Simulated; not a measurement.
# Collinear magnetic orders of Sr2IrO4

Does Sr2IrO4 prefer parallel or opposed moments?

Program: an electronic-structure code. Level of theory: PBEsol with U = 2 eV on Ir d; plane-wave spin-polarised DFT, collinear, default PAW files, self-consistent single point. Results are calculated unless marked as measured.

The experiments to compare with:

“The magnetic and crystal structures of Sr2IrO4: A neutron diffraction study” (2013, arxiv:1302.2890) reports for Sr2IrO4, tetragonal layered perovskite, by single-crystal neutron diffraction (self-flux grown single crystal, 8 mg, 4 K): moment (total ordered moment per Ir, in basal plane) 0.208 ± 0.003 μB [Temperature given only as low T; depends on the M4 spin model and Ir4+ form factor …].

## 1. The starting structure

The structure is tetragonal, space group I4_1/acd (No. 142). Conventional cell: a = 5.493 Å, b = 5.493 Å, c = 25.777 Å, α = 90.00°, β = 90.00°, γ = 90.00°. Sr has 9 O at 2.35 to 3.05 Å nearest. Nearest to Ir lie 6 O at 1.99 to 2.18 Å. Nearest to O lie 1 Ir at 2.18 Å and 5 Sr at 2.35 to 2.76 Å. O has 2 Ir at 1.99 Å and 4 Sr at 2.44 to 3.05 Å nearest. Farther neighbours and most contacts between anions are not listed.

## 2. Order 1, typed as ferro ++++

The density is converged from the given moments; the state reached depends on that start.

All moments start parallel, the simplest order.

The input, input.yaml:

```yaml
crystal:
  lattice:
    - [-2.7465, 2.7465, 12.888495]
    - [2.7465, -2.7465, 12.888495]
    - [2.7465, 2.7465, -12.888495]
  atoms:
    - { symbol: Sr, position: [0.17572, 0.17572, 0.0] }
    - { symbol: Sr, position: [0.92572, 0.42572, 0.5] }
    - { symbol: Sr, position: [0.07428, 0.57428, 0.5] }
    - { symbol: Sr, position: [0.32428, 0.32428, 0.0] }
    - { symbol: Sr, position: [0.57428, 0.07428, 0.5] }
    - { symbol: Sr, position: [0.82428, 0.82428, 0.0] }
    - { symbol: Sr, position: [0.67572, 0.67572, 0.0] }
    - { symbol: Sr, position: [0.42572, 0.92572, 0.5] }
    - { symbol: Ir, position: [0.5, 0.5, 0.0], spin: 1.0 }
    - { symbol: Ir, position: [0.25, 0.75, 0.5], spin: 1.0 }
    - { symbol: Ir, position: [0.75, 0.25, 0.5], spin: 1.0 }
    - { symbol: Ir, position: [0.0, 0.0, 0.0], spin: 1.0 }
    - { symbol: O, position: [0.08455, 0.08455, 0.0] }
    - { symbol: O, position: [0.83455, 0.33455, 0.5] }
    - { symbol: O, position: [0.16545, 0.66545, 0.5] }
    - { symbol: O, position: [0.41545, 0.41545, 0.0] }
    - { symbol: O, position: [0.66545, 0.16545, 0.5] }
    - { symbol: O, position: [0.91545, 0.91545, 0.0] }
    - { symbol: O, position: [0.58455, 0.58455, 0.0] }
    - { symbol: O, position: [0.33455, 0.83455, 0.5] }
    - { symbol: O, position: [0.44372, 0.44372, 0.38744] }
    - { symbol: O, position: [0.19372, 0.30628, 0.5] }
    - { symbol: O, position: [0.05628, 0.05628, 0.61256] }
    - { symbol: O, position: [0.80628, 0.69372, 0.5] }
    - { symbol: O, position: [0.30628, 0.80628, 0.11256] }
    - { symbol: O, position: [0.55628, 0.94372, 0.0] }
    - { symbol: O, position: [0.69372, 0.19372, 0.88744] }
    - { symbol: O, position: [0.94372, 0.55628, 0.0] }
magnetization:
  spin_polarized: true
kpoints:
  mp_grid: { grid: [8, 8, 8] }
hamiltonian:
  xc: pbesol
  hubbard: { sites: [{ species: Ir, l: d, u_eff: 2.0 }] }
scf:
  occupations: { method: fermi_dirac, width: 0.05 }
checkpoint:
  write: ground.run
  compress: false
  write_wavefunctions: false
  write_every: 100000
```

Started as:

```
> dft run input.yaml --threads 32 --pin off --max-ram 143360MiB --backend cuda --events-out ev --progress --plain --runs-dir out
```

Numbers of over 12 decimals in the logs are rounded to 6 here.

Log:

```text
basis.fft_grid_basis auto: the FFT boxes are laid along the combinations [[1, 0, 1], [0, 1, 1], [0, 0, 1]] of the cell's own vectors, 5.493, 5.493 and 13.461 Å long. The dense box has 40×40×90 points. Along the cell's own vectors, as sized, it would have 90×90×90, 5.06 times as many. Of the 16 symmetry operations that the crystal satisfies within crystal.symmetry.tolerance (time reversal apart; of a slab, those that  [...]
Sr: projections on atomic orbitals take those of the free atom [Ar 3d10] 4s2 4p6 5s2, of charge +0.00 (hamiltonian.pseudopotentials.projection_atoms); the dataset's partial waves leave at most 2.8e-6 of an orbital's norm unspanned inside its sphere
Ir: projections on atomic orbitals take those of the free atom [Kr 4d10 4f14] 5s2 5p6 5d7 6s2, of charge +0.00 (hamiltonian.pseudopotentials.projection_atoms); the dataset's partial waves leave at most 8.4e-5 of an orbital's norm unspanned inside its sphere
O: projections on atomic orbitals take those of the free atom [He] 2s2 2p4, of charge +0.00 (hamiltonian.pseudopotentials.projection_atoms); the dataset's partial waves leave at most 1.9e-8 of an orbital's norm unspanned inside its sphere
Engine: dft, aarch64-unknown-linux-gnu
Pseudopotentials: kind: paw
Pseudopotential: Sr, paw, valence charge 10, recommended cutoff 420 eV (normal), Sr.paw
Pseudopotential: Ir, paw, valence charge 17, recommended cutoff 420 eV (normal), Ir.paw
Pseudopotential: O, paw, valence charge 6, recommended cutoff 420 eV (normal), O.paw
Functional definition: PBEsol
  exchange = pbesol_x
  correlation = pbesol_c
concurrent solve slots: 30 of 32 are kept, ahead of what memory takes: no pass of the eigensolver takes more rounds on 30
[...]
Crystal: 28 atoms, lattice volume = 388.885 Å³
Basis set: ecut = 420 eV, 7539 PW (Γ), FFT grids on a1+a3, a2+a3, a3
Bands: 152, of which v1, the nominal top of the filled ones, is band 122 counted from 1 (121 counted from 0)
Symmetry: 16 space group operations
Space group: I41/acd (ITA 142), of the structure as read, at distance tolerance 7.3e-5 Å
Magnetic group: BNS 142.561 (UNI 1221), of the structure as read, at distance tolerance 7.3e-5 Å
k-points: 59 of 512
Non-local potential: Sr, projectors of the file, l = 0: 3, l = 1: 2, l = 2: 2
Non-local potential: Ir, projectors of the file, l = 0: 3, l = 1: 2, l = 2: 2, l = 3: 1
Non-local potential: O, projectors of the file, l = 0: 2, l = 1: 2, l = 2: 1
PAW form: soft (Blöchl's): semilocal exchange-correlation on the pseudo side does not see the compensation charge
PAW frozen core: Sr, regenerated for the run's functional, and the local potential with it (the file was generated under x = pbe(κ = 0.804, μ = 0.219515), c = pbe(β = 0.066725))
PAW frozen core: Ir, regenerated for the run's functional, and the local potential with it (the file was generated under x = pbe(κ = 0.804, μ = 0.219515), c = pbe(β = 0.066725))
PAW frozen core: O, regenerated for the run's functional, and the local potential with it (the file was generated under x = pbe(κ = 0.804, μ = 0.219515), c = pbe(β = 0.066725))
PAW one-centre angular grid: Sr, 110 points (default); XC on 64 Gauss nodes
PAW one-centre angular grid: Ir, 590 points (default); XC on 64 Gauss nodes
PAW one-centre angular grid: O, 110 points (default); XC on 64 Gauss nodes
Initial density: superposition of atomic densities (chi_scale 0.1, normalization cell, long waves kept (reshape's long-wave potential 0.28 eV rms))
Starting moments: Σ|m| = 4 μB on 4 of 28 sites
Initial wavefunctions: pseudopotential atomic-orbital guess
[...]
Functional: x = pbesol(κ = 0.804, μ = 0.123457), c = pbesol(β = 0.046)
SCF iter   1: F=—  HF=-84142.329574 eV  |F-HF|=—  |Δ(HF+E_count)|=         —  Δρ=6.27e-2 (↑6.27e-2 ↓5.78e-2)  dr2=1.72e2  dr2_m=4.99e-1  M=4.350 μB ∫|m|=4.516 μB  β_m=0.30  ethr=3.10e-3  ⟨swp⟩=10.7  Hψ=97358  notcnv=0  defer=216
preconditioner: auto → Kerker (q_TF=auto, 2.524 Å⁻¹)  [metal: Δε(μ)=0.004 eV  Ē_g=13.133 eV  σ=0.050 eV  W_gap=0.02  n_scr=98 (ndim 8)  ℏωp=26.4 eV  f_vac=0.000  D(μ)=15.06/eV (n_scr^D=122)]
spin=Collinear: Kerker preconditioning applied to the charge; magnetization (m = ρ↑ − ρ↓) channel mixes plain (no charge-response kernel on spin).
SCF iter   2: F=—  HF=-84127.970792 eV  |F-HF|=—  |Δ(HF+E_count)|=    1.44e1  Δρ=3.70e-2 (↑3.70e-2 ↓3.32e-2)  dr2=4.61e1  dr2_m=3.01e-1  M=4.145 μB ∫|m|=4.344 μB  β_m=0.30  ethr=3.10e-3  ⟨swp⟩=3.0  Hψ=32688  notcnv=0  defer=1582
[...]
SCF iter  10: F=—  HF=-84116.815178 eV  |F-HF|=—  |Δ(HF+E_count)|=   2.20e-2  Δρ=2.08e-3 (↑2.02e-3 ↓2.08e-3)  dr2=1.92e-3  dr2_m=1.45e-2  M=3.660 μB ∫|m|=3.764 μB  β_m=0.30  ethr=6.06e-6  ⟨swp⟩=2.8  Hψ=29578  notcnv=0  defer=2584
Mixer restart at iter 10: flushing history
spin-set hold released at iteration 10 (site moments contracting): the magnetisation degrees of freedom join the quasi-Newton model from the next iteration; the mixer history was flushed
SCF iter  11: F=—  HF=-84116.827150 eV  |F-HF|=—  |Δ(HF+E_count)|=   1.20e-2  Δρ=2.11e-3 (↑1.51e-3 ↓2.11e-3)  dr2=1.81e-3  dr2_m=1.11e-2  M=3.615 μB ∫|m|=3.716 μB  β_m=0.55  ethr=7.87e-7  ⟨swp⟩=2.0  Hψ=18942  notcnv=0  defer=2584
[...]
SCF iter  21: F=-84116.854903 eV  HF=-84116.854903 eV  |F-HF|=1.31e-10  |Δ(HF+E_count)|=   5.54e-9  Δρ=4.45e-7 (↑3.80e-7 ↓4.45e-7)  dr2=1.23e-9  dr2_m=5.06e-10  M=3.244 μB ∫|m|=3.322 μB  ethr=2.44e-12  ⟨swp⟩=1.0  Hψ=47471  notcnv=0
SCF 1 converged in 21 iterations: F = -84116.854903 eV  dr2 = 1.23e-9
  greatest PAW one-centre occupation: 1.000 electrons in one spin orbital (limit 2), on the Ir atom at site 9 (counted from 0), in its partial waves of l = 0
concurrent solve slots: 30 of 32 are kept, ahead of what memory takes: no pass of the eigensolver takes more rounds on 30
[...]
Symmetry: 4 space group operations
k-points: 150 of 512
[...]
Starting moments: Σ|m| = 4 μB on 4 of 28 sites; this step starts from the density that it was given
[...]
SCF iter   1: F=—  HF=-84115.277054 eV  |F-HF|=—  |Δ(HF+E_count)|=         —  Δρ=2.18e-2 (↑3.07e-3 ↓2.18e-2)  dr2=7.62e-1  dr2_m=4.36e-1  M=3.944 μB ∫|m|=4.019 μB  ethr=4.10e-7  ⟨swp⟩=1.0  Hψ=358954  notcnv=0
preconditioner: auto → Kerker (q_TF=auto, 2.524 Å⁻¹)  [metal: Δε(μ)=0.025 eV  Ē_g=13.519 eV  σ=0.050 eV  W_gap=0.13  n_scr=98 (ndim 8)  ℏωp=26.4 eV  f_vac=0.013  D(μ)=4.93/eV (n_scr^D=22)]
spin=Collinear: Kerker preconditioning applied to the charge; magnetization (m = ρ↑ − ρ↓) channel mixes plain (no charge-response kernel on spin).
SCF iter   2: F=—  HF=-84116.854130 eV  |F-HF|=—  |Δ(HF+E_count)|=         —  Δρ=1.55e-3 (↑5.88e-4 ↓1.55e-3)  dr2=1.64e-2  dr2_m=1.44e-3  M=3.283 μB ∫|m|=3.364 μB  ethr=4.10e-7  ⟨swp⟩=1.0  Hψ=180009  notcnv=0
SCF iter   3: F=—  HF=-84116.854921 eV  |F-HF|=—  |Δ(HF+E_count)|=   7.91e-4  Δρ=8.58e-5 (↑7.76e-5 ↓8.58e-5)  dr2=2.24e-4  dr2_m=3.09e-6  M=3.256 μB ∫|m|=3.334 μB  ethr=4.10e-7  ⟨swp⟩=1.0  Hψ=100573  notcnv=0
SCF iter   4: F=—  HF=-84116.854903 eV  |F-HF|=—  |Δ(HF+E_count)|=   1.81e-5  Δρ=4.97e-6 (↑4.26e-6 ↓4.97e-6)  dr2=1.96e-7  dr2_m=3.55e-8  M=3.246 μB ∫|m|=3.324 μB  ethr=9.20e-8  ⟨swp⟩=1.0  Hψ=92400  notcnv=0
SCF iter   5: F=-84116.854903 eV  HF=-84116.854903 eV  |F-HF|=7.95e-9  |Δ(HF+E_count)|=   9.36e-8  Δρ=1.22e-6 (↑1.22e-6 ↓8.01e-7)  dr2=1.03e-8  dr2_m=1.75e-9  M=3.245 μB ∫|m|=3.322 μB  ethr=4.10e-11  ⟨swp⟩=1.9  Hψ=132435  notcnv=0
SCF iter   6: F=-84116.854903 eV  HF=-84116.854903 eV  |F-HF|=7.60e-9  |Δ(HF+E_count)|=  3.06e-10  Δρ=1.20e-6 (↑1.20e-6 ↓7.80e-7)  dr2=9.81e-9  dr2_m=1.68e-9  M=3.245 μB ∫|m|=3.322 μB  ethr=4.22e-12  ⟨swp⟩=1.0  Hψ=187024  notcnv=0
SCF 2 converged in 6 iterations: F = -84116.854903 eV  dr2 = 9.81e-9
  greatest PAW one-centre occupation: 1.000 electrons in one spin orbital (limit 2), on the Ir atom at site 11 (counted from 0), in its partial waves of l = 0
an SCF from another whole filling of 4 corrected shells (8 electrons), with 12 of the crystal's symmetry operations given up (150 k-points in place of 59), reached no lower state that the run goes on to. This is no proof of a minimum. Whole fillings of corrected shells: 1 of 1 tried, 0 with no close
SCF converged after 21 iterations
Magnetization: 3.2445 μB (123.6222 up, 120.3778 down)
Absolute magnetization: 3.3244 μB (∫|ρ↑−ρ↓|, with the PAW one-centre terms)
Spin contamination: 0.0073 ħ² per cell (⟨S²⟩ above its minimum at these occupations)
Per-site moments (μB) at R_I (Å): [(0.00265204, 0.969411), (0.00265204, 0.969411), (0.00265204, 0.969411), (0.00265204, 0.969411), (0.00265204, 0.969411), (0.00265204, 0.969411), (0.00265204, 0.969411), (0.00265204, 0.969411), (0.349396, 0.821152), (0.349396, 0.821152), (0.349396, 0.821152), (0.349396, 0.821152), (0.016509, 0.899021), (0.016509, 0.899021), (0.016509, 0.899021), (0.01650 [...]
Free energy (F): -84116.854903 eV
Harris-Foulkes:  -84116.854903 eV  (|F-HF|=1.31e-10)
Internal energy: -84116.757010 eV  (E = F + TS)
E sigma→0 (E₀):  -84116.805957 eV
Entropy (-TS):   -0.097892 eV (-3.496 meV/atom)
Fermi energy:    10.775795 eV
--- Per-component energies (eV) ---
  E_band       = -1506.076146
  E_kinetic    = 7247.155214
  E_local      = -19190.388535  (includes V_loc(G=0)·N_el)
  E_nonlocal   = 2706.511127
  E_hartree    = 6785.730750
  E_xc         = -3607.020354
  E_vxc        = -3989.907667  (∫ρ·V_xc dr)
  E_hubbard    = 5.982325  (on-site DFT+U / exact-exchange correction)
  E_vhub       = -16.804952  (the Hubbard potential's part of the band-sum identity)
  E_paw        = -59942.479310  (= ΣΔE_a)
  E_vpaw       = -1834.143631  (= ΣTr[D̂ρ^β])
  E_aug_tail   = 0.039044  (compensation charges beyond the density's cutoff)
  E_ewald      = -18124.987796
  E_core_change = 2.700525  (= ΣΔE_core)
  E_smearing   = -0.097892  (= −TS)
  E_closure    = -0.000000  (closes the sum)
  Σ components = -84116.854903   (vs F -84116.854903, Δ=0.00e0)
Occupation matrices written to <dir>
```

The job ended after 55 s (1 × NVIDIA GB200 with 32 threads of Arm Neoverse V2, shared host; peak memory 12 GiB; 8.9 min of CPU time).

In the SCF lines HF is the Harris–Foulkes energy and dr2 the Hartree energy of the density residual, in eV; the loop may stop once dr2 is under the threshold and the program's other checks hold. Hψ counts applications of the Hamiltonian.

Site moment by element, in μB:

| element | atoms | mean | spread (r.m.s.) | least | largest |
| --- | --- | --- | --- | --- | --- |
| Sr | 8 | 0.003 | 0.000 | 0.003 | 0.003 |
| Ir | 4 | 0.349 | 0.000 | 0.349 | 0.349 |
| O | 16 | 0.070 | 0.054 | 0.017 | 0.124 |

The atoms farthest from the mean of their element:

| atom | x, y, z (Å) | site moment (μB) |
| --- | --- | --- |
| O13 | 0.00, 0.00, 2.18 | 0.017 |
| O14 | 0.00, 2.75, 8.62 | 0.017 |
| O15 | 2.75, 0.00, 4.26 | 0.017 |
| O16 | 0.00, 0.00, 10.71 | 0.017 |
| O28 | -1.06, 1.06, 19.33 | 0.124 |
| O27 | 1.06, 3.81, 0.00 | 0.124 |
| O26 | 1.06, -1.06, 19.33 | 0.124 |
| O25 | 1.68, -1.06, 12.89 | 0.124 |

The run ends ferromagnetic, with moments up to 0.349 μB.

## 3. Start 2: antiferro ++−−

Opposed moments come next; the k mesh has the same density, so that energies compare.

To compare like with like, the orbital state of the lowest run so far is carried over.

Edit input.yaml of step 2 so:

```diff
@@ -16,4 +16,4 @@
     - { symbol: Ir, position: [0.25, 0.75, 0.5], spin: 1.0 }
-    - { symbol: Ir, position: [0.75, 0.25, 0.5], spin: 1.0 }
-    - { symbol: Ir, position: [0.0, 0.0, 0.0], spin: 1.0 }
+    - { symbol: Ir, position: [0.75, 0.25, 0.5], spin: -1.0 }
+    - { symbol: Ir, position: [0.0, 0.0, 0.0], spin: -1.0 }
     - { symbol: O, position: [0.08455, 0.08455, 0.0] }
@@ -40,5 +40,68 @@
   xc: pbesol
-  hubbard: { sites: [{ species: Ir, l: d, u_eff: 2.0 }] }
+  hubbard:
+    occupation_matrices:
+      a8_more:
+        matrix:
+          - [0.4793, 0.0, 0.0, 0.0, 0.0]
+          - [0.0, 0.9708, 0.0, 0.0, 0.0]
+          - [0.0, 0.0, 0.9708, 0.0, 0.0]
+          - [0.0, 0.0, 0.0, 0.9175, 0.1609]
+          - [0.0, 0.0, 0.0, 0.1609, 0.4865]
+      a8_less:
+        matrix:
+          - [0.4635, 0.0, 0.0, 0.0, 0.0]
+          - [0.0, 0.796, 0.0, 0.0, 0.0]
+          - [0.0, 0.0, 0.796, 0.0, 0.0]
+          - [0.0, 0.0, 0.0, 0.828, 0.1582]
+          - [0.0, 0.0, 0.0, 0.1582, 0.484]
+      a9_more:
+        matrix:
+          - [0.4793, 0.0, 0.0, 0.0, 0.0]
+          - [0.0, 0.9708, 0.0, 0.0, 0.0]
+          - [0.0, 0.0, 0.9708, 0.0, 0.0]
+          - [0.0, 0.0, 0.0, 0.9175, 0.1609]
+          - [0.0, 0.0, 0.0, 0.1609, 0.4865]
+      a9_less:
+        matrix:
+          - [0.4635, 0.0, 0.0, 0.0, 0.0]
+          - [0.0, 0.796, 0.0, 0.0, 0.0]
+          - [0.0, 0.0, 0.796, 0.0, 0.0]
+          - [0.0, 0.0, 0.0, 0.828, 0.1582]
+          - [0.0, 0.0, 0.0, 0.1582, 0.484]
+      a10_more:
+        matrix:
+          - [0.4793, 0.0, 0.0, 0.0, 0.0]
+          - [0.0, 0.9708, 0.0, 0.0, 0.0]
+          - [0.0, 0.0, 0.9708, 0.0, 0.0]
+          - [0.0, 0.0, 0.0, 0.9175, -0.1609]
+          - [0.0, 0.0, 0.0, -0.1609, 0.4865]
+      a10_less:
+        matrix:
+          - [0.4635, 0.0, 0.0, 0.0, 0.0]
+          - [0.0, 0.796, 0.0, 0.0, 0.0]
+          - [0.0, 0.0, 0.796, 0.0, 0.0]
+          - [0.0, 0.0, 0.0, 0.828, -0.1582]
+          - [0.0, 0.0, 0.0, -0.1582, 0.484]
+      a11_more:
+        matrix:
+          - [0.4793, 0.0, 0.0, 0.0, 0.0]
+          - [0.0, 0.9708, 0.0, 0.0, 0.0]
+          - [0.0, 0.0, 0.9708, 0.0, 0.0]
+          - [0.0, 0.0, 0.0, 0.9175, -0.1609]
+          - [0.0, 0.0, 0.0, -0.1609, 0.4865]
+      a11_less:
+        matrix:
+          - [0.4635, 0.0, 0.0, 0.0, 0.0]
+          - [0.0, 0.796, 0.0, 0.0, 0.0]
+          - [0.0, 0.0, 0.796, 0.0, 0.0]
+          - [0.0, 0.0, 0.0, 0.828, -0.1582]
+          - [0.0, 0.0, 0.0, -0.1582, 0.484]
+    sites:
+      - { site: 8, l: d, u_eff: 2.0, starting_ns: [{ spin: up, occupation_matrix: a8_more }, { spin: down, occupation_matrix: a8_less }] }
+      - { site: 9, l: d, u_eff: 2.0, starting_ns: [{ spin: up, occupation_matrix: a9_more }, { spin: down, occupation_matrix: a9_less }] }
+      - { site: 10, l: d, u_eff: 2.0, starting_ns: [{ spin: up, occupation_matrix: a10_less }, { spin: down, occupation_matrix: a10_more }] }
+      - { site: 11, l: d, u_eff: 2.0, starting_ns: [{ spin: up, occupation_matrix: a11_less }, { spin: down, occupation_matrix: a11_more }] }
 scf:
   occupations: { method: fermi_dirac, width: 0.05 }
+  lower_state_search: "off"
 checkpoint:
```

Log:

```text
[...]
Crystal: 28 atoms, lattice volume = 388.885 Å³
Basis set: ecut = 420 eV, 7539 PW (Γ), FFT grids on a1+a3, a2+a3, a3
Bands: 152, of which v1, the nominal top of the filled ones, is band 122 counted from 1 (121 counted from 0)
Symmetry: 8 space group operations
[...]
k-points: 78 of 512
[...]
Starting moments: Σ|m| = 4 μB on 4 of 28 sites
Starting magnetic order: altermagnet, g-wave, planar spin-momentum locking; spin-degenerate planes through Γ normal to [0 1 1], [1 -1 0], [1 0 1], [1 1 2] of the run's lattice
[...]
SCF 1 converged in 19 iterations: F = -84116.836267 eV  dr2 = 1.27e-9
[...]
SCF converged after 19 iterations
Magnetization: -0.0006 μB (121.9997 up, 122.0003 down)
Absolute magnetization: 0.0006 μB (∫|ρ↑−ρ↓|, with the PAW one-centre terms)
[...]
Per-site moments (μB) at R_I (Å): [(-4.76972264994654e-7, 0.969411), (-4.769722650765611e-7, 0.969411), (-4.509492516400755e-7, 0.969411), (-4.509492516484254e-7, 0.969411), (-4.76972265086292e-7, 0.969411), (-4.769722651940426e-7, 0.969411), (-4.5094925193444615e-7, 0.969411), (-4.509492517035873e-7, 0.969411), (-6.60273185330449e-5, 0.821152), (-6.602731853302774e-5, 0.821152), (-5.950719443325518e-5, 0.821152), (-5.95071944333576e-5, 0.821152), (-1.5551328373696017e-6, 0.899021), (-1.555132837470365e-6, 0.899021), (-3.256809419864675e-6, 0.89902085810 [...]
Free energy (F): -84116.836267 eV
[...]
Internal energy: -84116.728948 eV  (E = F + TS)
E sigma→0 (E₀):  -84116.782607 eV
Entropy (-TS):   -0.107319 eV (-3.833 meV/atom)
Fermi energy:    10.788601 eV
[...]
--- Specified on-site occupations, and those of the state reported ---
  electrons in the specified blocks: 28.7696 specified, 28.8108 found
  site 8 (l=d) ↑: largest change of an orbital's occupation 0.0983; electrons 3.8249 specified, 3.6013 found; spectral distance 0.1401
[...]
site 10 (l=d) ↓: largest change of an orbital's occupation 0.0983; electrons 3.8249 specified, 3.6014 found; spectral distance 0.1400
[...]
Occupation matrices written to <dir>
```

It took 5.4 s on 1 × NVIDIA GB200 with 32 threads; peak memory 2.5 GiB; 81 s of CPU time.

Site moment by element, in μB:

| element | atoms | mean | spread (r.m.s.) | least | largest |
| --- | --- | --- | --- | --- | --- |
| Sr | 8 | 0.0000 | 0.0000 | 0.0000 | 0.0000 |
| Ir | 4 | -0.0001 | 0.0000 | -0.0001 | -0.0001 |
| O | 16 | 0.0000 | 0.0000 | 0.0000 | 0.0000 |

The atoms farthest from the mean of their element:

| atom | x, y, z (Å) | site moment (μB) |
| --- | --- | --- |
| O13 | 0.00, 0.00, 2.18 | 0.0000 |
| O14 | 0.00, 2.75, 8.62 | 0.0000 |
| O18 | 0.00, 0.00, 23.60 | 0.0000 |
| O17 | 0.00, 2.75, 4.26 | 0.0000 |
| O21 | 1.06, 1.06, 6.44 | 0.0000 |
| O22 | 1.68, 1.06, 0.00 | 0.0000 |
| O24 | 1.06, 1.68, 12.89 | 0.0000 |
| O23 | 1.68, 1.68, -6.44 | 0.0000 |

The run ends non-magnetic by the rule used here (no moment over 0.15 μB; the largest is 0.000), 0.666 meV an atom above the first run in free energy.

[end of part 1 of 2]

[Logs and program files are shortened in this print: banners, set-up blocks, solver, clock and traceback lines can be left out without a mark of their own.]

[Logs are printed without paths, hosts, clocks, repeated set-up lines and the standing remarks that a program may print on its own settings, such as how far it seeks lower states.]

[Hosts, paths, dates, database ids (printed as entryN), source tags and the programs' standing remarks are cut or masked in the printed files.]

[Where a cell is said to come from a database of computed structures, the database is the Materials Project.]
